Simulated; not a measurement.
# Lattice dynamics of TiPt (Pm-3m)

How does TiPt (Pm-3m) vibrate, and is this structure a minimum?

Main program and level: unnamed code; DFT PBEsol, scalar-relativistic, plane waves, PAW; PAW set soft_1.

Report form: the programs' logs are mostly left out.

## (1) Starting point

Symmetry: Pm-3m, No. 221, cubic system. Conventional cell: a = 3.192 Å, b = 3.192 Å, c = 3.192 Å, α = 90.00°, β = 90.00°, γ = 90.00°. Nearest to Ti lie 8 Pt at 2.76 Å. Nearest to Pt lie 8 Ti at 2.76 Å. Farther neighbours are not listed.

## (2) Rough relaxation

The start is far from rest, so a relaxation with loose tolerances brings it close first.

Input file input.yaml:

```yaml
crystal:
  lattice:
    - [3.192, 0.0, 0.0]
    - [0.0, 3.192, 0.0]
    - [0.0, 0.0, 3.192]
  atoms:
    - { symbol: Ti, position: [0.5, 0.5, 0.5] }
    - { symbol: Pt, position: [0.0, 0.0, 0.0] }
kpoints:
  mp_grid: { grid: [6, 6, 6] }
hamiltonian:
  xc: pbesol
  pseudopotentials: { kind: paw, paw: { folder: soft_1 }, xc_functional: pbe }
scf:
  occupations: { method: gaussian, width: 0.1 }
output:
  forces: true
  stress: true
  eigenvalues: true
relax:
  adjacent_minimum: "off"
  f_tol: 0.05
  max_steps: 80
  cell: { stress_tol: 0.5 }
```

The run is started by

```sh
$ dft run input.yaml --threads 4 --pin off --max-ram 10240MiB --backend cpu --events-out ev --progress --plain --runs-dir out
```

The job ended after 1.7 s (4 threads of Arm Neoverse V2, shared host; peak memory 0.31 GiB; 4.9 s of CPU time).

Step by step:

| step | energy less that of the first step (eV) | largest force component (eV/Å) | pressure (GPa) | volume (Å³) |
| --- | --- | --- | --- | --- |
| 1 | 0.0000 | 0.0000 | -9.47 | 32.52 |
| 2 | 0.0900 | 0.0000 | 20.22 | 28.42 |
| 3 | -0.0509 | 0.0000 | -1.48 | 31.09 |
| 4 | -0.0521 | 0.0000 | -0.03 | 30.87 |
| 5* | -0.0515 | 0.0000 | -0.01 | 30.87 |

Relaxation steps marked * repeat the geometry before them on a plane-wave basis chosen anew for their cell, so energy and pressure can jump there. Relaxation step 2 was tried and not accepted.

The run keeps the 48 symmetry operations that it works with, so distortions that break them were not tested.

| conventional cell, symmetrised | before | after | change |
| --- | --- | --- | --- |
| a (Å) | 3.192 | 3.137 | -1.7 % |
| b (Å) | 3.192 | 3.137 | -1.7 % |
| c (Å) | 3.192 | 3.137 | -1.7 % |
| volume (Å³/atom) | 16.26 | 15.43 | -5.1 % |

The relaxed structure:

```xyz
2
Lattice="3.1368 0.0000 0.0000 0.0000 3.1368 0.0000 0.0000 0.0000 3.1368" Properties=species:S:1:pos:R:3 pbc="T T T"
Ti    1.5684    1.5684    1.5684
Pt    0.0000    0.0000    0.0000
```

Numbers from this step:

```yaml
pressure: -0.01153 GPa
volume_per_atom: 15.43 Å³
gap_on_the_k_mesh: 0 eV
```

In this step the volume went from 16.26 to 15.43 Å³/atom.

## (3) Bringing the structure to rest

Harmonic phonons are second derivatives at a point where the forces vanish, and they are wanted at zero stress, so atoms and cell are relaxed first.

input.yaml, the sections that differ from step 2:

```yaml
crystal:
  lattice:
    - [3.136849871, 0.0, 0.0]
    - [0.0, 3.136849871, 0.0]
    - [0.0, 0.0, 3.136849871]
  atoms:
    - { symbol: Ti, position: [0.5, 0.5, 0.5] }
    - { symbol: Pt, position: [0.0, 0.0, 0.0] }
kpoints:
  mp_grid: { grid: [14, 14, 14] }
output:
  forces: true
  stress: true
  eigenvalues: true
  write_density: true
  write_potential: true
  elf: true
  volumetric_format: npy
relax:
  adjacent_minimum: "off"
  f_tol: 0.005
  max_steps: 80
  cell: { stress_tol: 0.05 }
# hamiltonian, scf: as in step 2
```

Wall time 4.3 s (4 threads); peak memory 0.39 GiB; 15 s of CPU time.

Little changed from the start: no atom moved by 0.005 Å and no cell edge by 0.1 %.

This step gave:

| Property | Result |
| --- | --- |
| pressure | -0.004457 GPa |
| volume per atom | 15.47 Å³ |

Electrostatic potential energy in the ac plane at fractional y = 0.000, with atoms of Pt within 0.2 Å of it. With pseudopotentials it is smooth inside the atoms' cores, unlike the true potential.

Ten even steps from '_' (-55 eV) to '@' (21 eV):
```
______::++%%@@@@@@@@@@%%++::____
____..--**%%@@@@@@@@@@%%**--..__
..::--++##@@@@@@@@@@@@@@##++--::
==++**##@@@@@@@@@@@@@@@@@@##**++
##%%%%@@@@@@@@@@@@@@@@@@@@@@%%%%
@@@@@@@@@@@@@@@@@@@@@@@@@@@@@@@@
@@@@@@@@@@@@@@@@@@@@@@@@@@@@@@@@
@@@@@@@@@@@@@@@@@@@@@@@@@@@@@@@@
@@@@@@@@@@@@@@@@@@@@@@@@@@@@@@@@
@@@@@@@@@@@@@@@@@@@@@@@@@@@@@@@@
##%%%%@@@@@@@@@@@@@@@@@@@@@@%%%%
==++**##@@@@@@@@@@@@@@@@@@##**++
..::--++##@@@@@@@@@@@@@@##++--::
____..--**%%@@@@@@@@@@%%**--..__
______::++%%@@@@@@@@@@%%++::____
______..==##@@@@@@@@@@##==..____
```
Columns run along a (3.1 Å; values clipped at the 3rd and 97th percentile), rows up along c (3.1 Å). Atoms in or near the plane, at fractional coordinates: Pt at (0.00, 0.00).

ELF in the ac plane at fractional y = 0.000, with atoms of Pt within 0.2 Å of it. It is the smooth field of the valence electrons, not physical close to the nuclei.

Ten even steps from '0' (0.22) to '9' (0.63):
```
9888521111125888
8887421111124788
8875322222223578
6543223323322345
3222233222332222
1112332111233211
1112321000123211
1112221000122211
1112321000123211
1112332111233211
3222233222332222
6543223323322345
8875322222223578
8887421111124788
9888521111125888
9988631111136889
```
Columns run along a (3.1 Å), rows up along c (3.1 Å). Atoms in or near the plane, at fractional coordinates: Pt at (0.00, 0.00).

Valence density in the ac plane at fractional y = 0.000, with atoms of Pt within 0.2 Å of it. It is the smooth field of the valence electrons, not physical close to the nuclei.

Values in e/Å³, 16 rows by 16 columns:
```
11 10  8  5  2  1  0  0  0  0  0  1  2  5  8 10
 9  8  6  3  1  1  0  0  0  0  0  1  1  3  6  8
 5  5  3  2  1  1  0  0  0  0  0  1  1  2  3  5
 2  2  1  1  1  0  0  0  0  0  0  0  1  1  1  2
 1  1  1  1  0  0  0  0  0  0  0  0  0  1  1  1
 0  0  0  0  0  0  0  0  0  0  0  0  0  0  0  0
 0  0  0  0  0  0  0  0  0  0  0  0  0  0  0  0
 0  0  0  0  0  0  0  0  0  0  0  0  0  0  0  0
 0  0  0  0  0  0  0  0  0  0  0  0  0  0  0  0
 0  0  0  0  0  0  0  0  0  0  0  0  0  0  0  0
 1  1  1  1  0  0  0  0  0  0  0  0  0  1  1  1
 2  2  1  1  1  0  0  0  0  0  0  0  1  1  1  2
 5  5  3  2  1  1  0  0  0  0  0  1  1  2  3  5
 9  8  6  3  1  1  0  0  0  0  0  1  1  3  6  8
11 10  8  5  2  1  0  0  0  0  0  1  2  5  8 10
12 11  9  5  2  1  0  0  0  0  0  1  2  5  9 11
```
Columns run along a (3.1 Å), rows up along c (3.1 Å). Atoms in or near the plane, at fractional coordinates: Pt at (0.00, 0.00).

In this step the volume went from 15.43 to 15.47 Å³/atom.

## (4) Tight relaxation

Phonons need a cell at rest on their own settings, so the relaxation is repeated with tight tolerances on forces and stress on the k mesh and occupations of the first response run.

Input file input.yaml:

```yaml
crystal:
  lattice:
    - [3.1396037082, 0.0, 0.0]
    - [0.0, 3.1396037082, 0.0]
    - [0.0, 0.0, 3.1396037082]
  atoms:
    - { symbol: Ti, position: [0.5, 0.5, 0.5] }
    - { symbol: Pt, position: [0.0, 0.0, 0.0] }
kpoints:
  mp_grid: { grid: [16, 16, 16] }
hamiltonian:
  xc: pbesol
  pseudopotentials: { kind: paw, paw: { folder: soft_1 }, xc_functional: pbe }
scf:
  occupations: { method: methfessel_paxton, width: 0.2 }
output:
  forces: true
  stress: true
  eigenvalues: true
relax:
  adjacent_minimum: "off"
  f_tol: 0.001
  max_steps: 60
  cell: { stress_tol: 0.01 }
```

Elapsed: 5 s, on 4 threads; peak memory 0.41 GiB.

Little changed from the start: no atom moved by 0.005 Å and no cell edge by 0.1 %.

This step gave:

| Item | Value |
| --- | --- |
| pressure | 3.20e-5 GPa |
| volume per atom | 15.48 Å³ |

The forces vanish by symmetry and the pressure is 0.000 GPa, within the tolerances set. The cell now holds 15.48 Å³/atom.

## (5) Zone-centre response

The zone centre comes first: it holds the modes that light can see, as far as symmetry allows. No field response is asked, since the mesh shows no gap.

input.yaml, the sections that differ from step 4:

```yaml
crystal:
  lattice:
    - [3.1398317154, 0.0, 0.0]
    - [0.0, 3.1398317154, 0.0]
    - [0.0, 0.0, 3.1398317154]
  atoms:
    - { symbol: Ti, position: [0.5, 0.5, 0.5] }
    - { symbol: Pt, position: [0.0, 0.0, 0.0] }
output:
  eigenvalues: true
phonons:
  method: dfpt
# kpoints, hamiltonian, scf: as in step 4
# relax: removed
```

The job ended after 18 s (4 threads; peak memory 1 GiB; 65 s of CPU time).

This step gave:

| Item | Value |
| --- | --- |
| sum-rule residual before enforcement | 5.31e-5 eV/Å² |
| point group | m-3m |
| highest optical mode at the zone centre (no LO-TO term) | 148.9 cm⁻¹ |
| lowest optical zone-centre mode | 148.9 cm⁻¹ |

Patterns of degenerate modes are one choice out of their space. Modes at Γ, with each element's share of the kinetic energy:

| mode | frequency (cm⁻¹) | symmetry | Ti % | Pt % |
| --- | --- | --- | --- | --- |
| 1 | 0.0 | acoustic | 20 | 80 |
| 2 | 0.0 | acoustic | 20 | 80 |
| 3 | 0.0 | acoustic | 20 | 80 |
| 4 | 148.9 | T1u | 80 | 20 |
| 5 | 148.9 | T1u | 80 | 20 |
| 6 | 148.9 | T1u | 80 | 20 |

Displacements in mode 6 (148.9 cm⁻¹), the largest set to 1:
```
Ti1  1.00  0.00  0.00
Pt2 -0.25  0.00  0.00
```

Before it was imposed, the acoustic sum rule was missed by 5.3e-5 eV/Å². Small misses are needed for a sound result but don't prove that mesh and cutoff are converged. The lowest optical mode is real, 149 cm⁻¹.

## (6) Response at finite wavevector

Stability and thermal properties need the whole zone. Linear response on a 4×4×4 q mesh gives force constants as far as a supercell of that size would.

input.yaml, as its differences from that of step 5:

```diff
@@ -19 +19,8 @@
   method: dfpt
+  qmesh: [4, 4, 4]
+  temperatures: { t_max: 1000, t_step: 50 }
+  qpath:
+    path:
+      - [[0.0, 0.0, 0.0], [0.0, 0.5, 0.0], [0.5, 0.5, 0.0], [0.0, 0.0, 0.0], [0.5, 0.5, 0.5], [0.0, 0.5, 0.0]]
+      - [[0.5, 0.5, 0.5], [0.5, 0.5, 0.0]]
+    npoints: 10
```

The job ended after 9 min (4 threads; peak memory 3.7 GiB).

Numbers from this step:

* sum-rule residual before enforcement: 6.61e-5 eV/Å²
* lowest frequency on the path: -108.8 cm⁻¹
* highest frequency on the path or at a solved wavevector: 246.2 cm⁻¹
* lowest mode on the q mesh (acoustic modes at Γ apart): -108.8 cm⁻¹

Frequencies (cm⁻¹) solved at each irreducible wavevector; negative means imaginary. Frequencies by wavevector, by row:

| q in reciprocal lattice units | star | mode 1 | mode 2 | mode 3 | mode 4 | mode 5 | mode 6 |
| --- | --- | --- | --- | --- | --- | --- | --- |
| 0 0 0 | 1 | 0 | 0 | 0 | 148.9 | 148.9 | 148.9 |
| 0 0 0.25 | 6 | 34 | 34 | 46.1 | 166 | 166 | 186.7 |
| 0 0 -0.5 | 3 | 40.6 | 40.6 | 42.7 | 179.7 | 179.7 | 244.6 |
| 0 0.25 0.25 | 12 | -79.2 | -65.6 | -1.7 | 157.2 | 177.6 | 196.8 |
| 0 0.25 -0.5 | 12 | -84.6 | -76.6 | -35.7 | 173.6 | 202.8 | 244.6 |
| 0 -0.5 -0.5 | 3 | -108.8 | -108.8 | -76.2 | 160.1 | 233 | 233 |
| 0.25 0.25 0.25 | 8 | -103 | -58.7 | -58.7 | 180.5 | 180.5 | 188.7 |
| 0.25 0.25 -0.5 | 12 | -96 | -83.5 | -54.1 | 174.9 | 192.7 | 236.6 |
| 0.25 -0.5 -0.5 | 6 | -81.2 | -81.2 | -65.2 | 173.1 | 231.8 | 231.8 |
| -0.5 -0.5 -0.5 | 1 | -45.4 | -45.4 | -45.4 | 221.4 | 221.4 | 221.4 |

Interpolated from a 4×4×4 q mesh. Phonon branches along the path, in cm⁻¹:

| point | branch 1 | branch 2 | branch 3 | branch 4 | branch 5 | branch 6 |
| --- | --- | --- | --- | --- | --- | --- |
| Γ | 0 | 0 | 0 | 149 | 149 | 149 |
| halfway | 34 | 34 | 46 | 166 | 166 | 187 |
| X | 41 | 41 | 43 | 180 | 180 | 245 |
| halfway | -85 | -77 | -36 | 174 | 203 | 245 |
| M | -109 | -109 | -76 | 160 | 233 | 233 |
| halfway | -79 | -66 | -2 | 157 | 178 | 197 |
| Γ | 0 | 0 | 0 | 149 | 149 | 149 |
| halfway | -103 | -59 | -59 | 180 | 180 | 189 |
| R | -45 | -45 | -45 | 222 | 222 | 222 |
| halfway | -96 | -84 | -54 | 175 | 193 | 237 |
| X | 41 | 41 | 43 | 180 | 180 | 245 |
| jump to R | -45 | -45 | -45 | 222 | 222 | 222 |
| halfway | -81 | -81 | -65 | 173 | 232 | 232 |
| M | -109 | -109 | -76 | 160 | 233 | 233 |

Tetrahedra on a 20×20×20 mesh, mean over bins of 5 cm-1. Interpolated from a 4×4×4 q mesh. The phonon density of states by wavenumber; read off at these points:

| wavenumber (cm⁻¹) | phonon density of states (1/cm⁻¹/cell) |
| --- | --- |
| -108 | 0.00395 |
| -98 | 0.0459 |
| -82 | 0.0365 |
| -72 | 0.0349 |
| -58 | 0.0449 |
| -48 | 0.0240 |
| -32 | 0.0142 |
| -22 | 0.0100 |
| -8 | 0.00663 |
| 2 | 0.00629 |
| 12 | 0.00662 |
| 28 | 0.0116 |
| 38 | 0.00863 |
| 52 | 0.00168 |
| 62 | 0 |
| 78 | 0 |
| 88 | 0 |
| 102 | 0 |
| 112 | 0 |
| 128 | 0 |
| 138 | 0 |
| 148 | 3.8e-4 |
| 162 | 0.0599 |
| 168 | 0.0600 |
| 172 | 0.0561 |
| 188 | 0.0270 |
| 198 | 0.0236 |
| 212 | 0.0233 |
| 222 | 0.0312 |
| 232 | 0.0415 |
| 238 | 0.0229 |
| 248 | 0.00144 |

The partial phonon density of states has structure finer than the step of the table below, so its rows give means over 10 cm⁻¹, whole bins alone (the curve runs from -118 to 263 cm⁻¹). Peaks (cm⁻¹: height): Pt -96.9: 0.0361, -80.1: 0.0354, -58.5: 0.0389, 20.6: 0.0126; Ti 164.4: 0.0582, 224.3: 0.0337.

Phonopy on the run's constants, 19x19x19 mesh, Gaussian sigma 2.7 cm-1. Interpolated from a 4×4×4 q mesh. The partial phonon density of states by wavenumber; means over each step; values in 1/cm⁻¹/cell:

| wavenumber (cm⁻¹) | Pt | Ti |
| --- | --- | --- |
| -110 | 0.00409 | 6.6e-4 |
| -100 | 0.0292 | 0.00460 |
| -90 | 0.0304 | 0.00408 |
| -80 | 0.0322 | 0.00333 |
| -70 | 0.0320 | 0.00244 |
| -60 | 0.0369 | 0.00182 |
| -50 | 0.0272 | 0.00115 |
| -40 | 0.0189 | 8.5e-4 |
| -30 | 0.0118 | 5.5e-4 |
| -20 | 0.0102 | 4.2e-4 |
| -10 | 0.00562 | 2.2e-4 |
| 0 | 0.00137 | 5.4e-5 |
| 10 | 0.00389 | 2.4e-4 |
| 20 | 0.0112 | 4.4e-4 |
| 30 | 0.0117 | 3.6e-4 |
| 40 | 0.00772 | 1.1e-4 |
| 50 | 0.00402 | 6.0e-5 |
| 60 | 2.2e-4 | 3.5e-6 |
| 70 | 0 | 0 |
| 80 | 0 | 0 |
| 90 | 0 | 0 |
| 100 | 0 | 0 |
| 110 | 0 | 0 |
| 120 | 0 | 0 |
| 130 | 0 | 0 |
| 140 | 7.8e-6 | 4.1e-5 |
| 150 | 6.8e-4 | 0.00557 |
| 160 | 0.00246 | 0.0395 |
| 170 | 0.00358 | 0.0521 |
| 180 | 0.00266 | 0.0344 |
| 190 | 0.00216 | 0.0253 |
| 200 | 0.00179 | 0.0192 |
| 210 | 0.00185 | 0.0219 |
| 220 | 0.00199 | 0.0257 |
| 230 | 0.00269 | 0.0319 |
| 240 | 0.00138 | 0.0198 |
| 250 | 1.2e-4 | 0.00299 |

Second derivatives of the energy by pair, one row for each kind of neighbour of each atom listed. Each entry sums the pair over the periodic images of the supercell that the q mesh stands for, and in a polar crystal it holds the long-range dipole part too. Force constants by pair, by row:

| atom | neighbour | distance (Å) | third of the trace (eV/Å²) | along the pair's line (eV/Å²) |
| --- | --- | --- | --- | --- |
| Ti1 | itself | 0 | 6.181 | – |
| Ti1 | Pt | 2.719 | -0.2212 | -2.253 |
| Ti1 | Ti | 3.14 | -0.3413 | -1.099 |
| Ti1 | Ti | 4.44 | -0.0777 | -0.0706 |
| Ti1 | Pt | 5.207 | -0.068 | -0.149 |
| Ti1 | Ti | 5.438 | -0.1114 | -0.3619 |
| Ti1 | Ti | 6.28 | 0.3022 | 0.7577 |
| Ti1 | Pt | 6.843 | -0.0047 | -0.0423 |
| Ti1 | Ti | 7.021 | 0.028 | 0.0075 |
| Pt2 | itself | 0 | -0.7855 | – |
| Pt2 | Ti | 2.719 | -0.2212 | -2.253 |
| Pt2 | Pt | 3.14 | 0.5214 | 0.3805 |
| Pt2 | Pt | 4.44 | 0.0732 | 0.199 |
| Pt2 | Ti | 5.207 | -0.068 | -0.149 |
| Pt2 | Pt | 5.438 | -0.1026 | -0.127 |
| Pt2 | Pt | 6.28 | 0.2035 | 0.381 |
| Pt2 | Ti | 6.843 | -0.0047 | -0.0423 |
| Pt2 | Pt | 7.021 | 0.0023 | 0.0086 |

Symmetry leaves 10 wavevectors to solve. The lowest mode among them, the acoustic zeros apart, lies at q = (0, -0.5, -0.5) and is imaginary, 108.8i cm⁻¹, so the energy falls along it.

## (7) Another isotope

An isotope changes the mass and not the force constants, so no new electronic calculation is needed; the shifts show which modes move this element.

The same force constants with the mass of Ti changed from 47.867 to 49.945 u (phonopy, no LO-TO term). Both lists are sorted by frequency; levels can cross, so a row need not hold one and the same mode. Modes under 3 cm⁻¹ are left out. Isotope shifts, by row:

| q | rank | natural mass (cm⁻¹) | changed mass (cm⁻¹) |
| --- | --- | --- | --- |
| 0 0 0 | 4 | 148.9 | 146.4 |
| 0 0 0 | 5 | 148.9 | 146.4 |
| 0 0 0 | 6 | 148.9 | 146.4 |
| 0 0 0.25 | 1 | 33.97 | 33.93 |
| 0 0 0.25 | 2 | 33.97 | 33.93 |
| 0 0 0.25 | 3 | 46.07 | 46.06 |
| 0 0 0.25 | 4 | 166 | 162.7 |
| 0 0 0.25 | 5 | 166 | 162.7 |
| 0 0 0.25 | 6 | 186.7 | 182.8 |
| 0 0 -0.5 | 1 | 40.58 | 40.58 |
| 0 0 -0.5 | 2 | 40.58 | 40.58 |
| 0 0 -0.5 | 3 | 42.71 | 42.71 |
| 0 0 -0.5 | 4 | 179.7 | 175.9 |
| 0 0 -0.5 | 5 | 179.7 | 175.9 |
| 0 0 -0.5 | 6 | 244.6 | 239.5 |
| 0 0.25 0.25 | 1 | -79.15 | -78.88 |
| 0 0.25 0.25 | 2 | -65.61 | -65.49 |
| 0 0.25 0.25 | 4 | 157.2 | 153.9 |
| 0 0.25 0.25 | 5 | 177.6 | 174.5 |
| 0 0.25 0.25 | 6 | 196.8 | 193.1 |

A mode of this element alone would shift by -2.10 %. The highest zone-centre frequency without the field goes from 148.9 to 146.4 cm⁻¹ (-1.7 %). The product of the frequency ratios over all optical modes at Γ is 0.950; the product rule, (m/m′)^(3k/2) (M′/M)^(3/2) with k = 1 such atoms and M the mass of the cell, gives 0.950.

## (8) Results

```yaml
space_group_after_relaxation_within_0p01_a: Pm-3m
volume_per_atom: 15.5 Å³
electronic_character: no gap on this mesh
highest_optical_mode_at_the_zone_centre_no_lo_to_term: 149 cm⁻¹
lowest_optical_zone_centre_mode: 149 cm⁻¹
lowest_mode_on_the_q_mesh_acoustic_modes_at_gamma_apart: -109 cm⁻¹
highest_frequency_on_the_path_or_at_a_solved_wavevector: 246 cm⁻¹
imaginary_modes_on_the_4x4x4_q_mesh: yes
```

Modes are clearly imaginary (beyond 10i cm⁻¹) at 7 of the 10 irreducible wavevectors, most at q = (0, -0.5, -0.5) (108.8i cm⁻¹), so this structure is not a minimum of the energy. The optical modes at Γ form one degenerate level at 149 cm⁻¹. The highest mode in this list at Γ, 148.9 cm⁻¹, is mostly motion of Ti (80 % of the kinetic energy). With no gap, or one that is small against the smearing, the frequencies hang on the k mesh and the smearing, most of all near Kohn anomalies. Spin-orbit coupling is left out, which can matter for the heavy elements here. The PAW files were made for PBE and serve the other functionals too. A phonon run warned that its eigensolver left some bands unconverged in a pass. These are harmonic frequencies at zero temperature: anharmonic shifts, linewidths and thermal expansion are left out.

[Logs are printed without paths, hosts, clocks, repeated set-up lines and the standing remarks that a program may print on its own settings, such as how far it seeks lower states.]

[Hosts, paths, dates, database ids (printed as entryN), source tags and the programs' standing remarks are cut or masked in the printed files.]
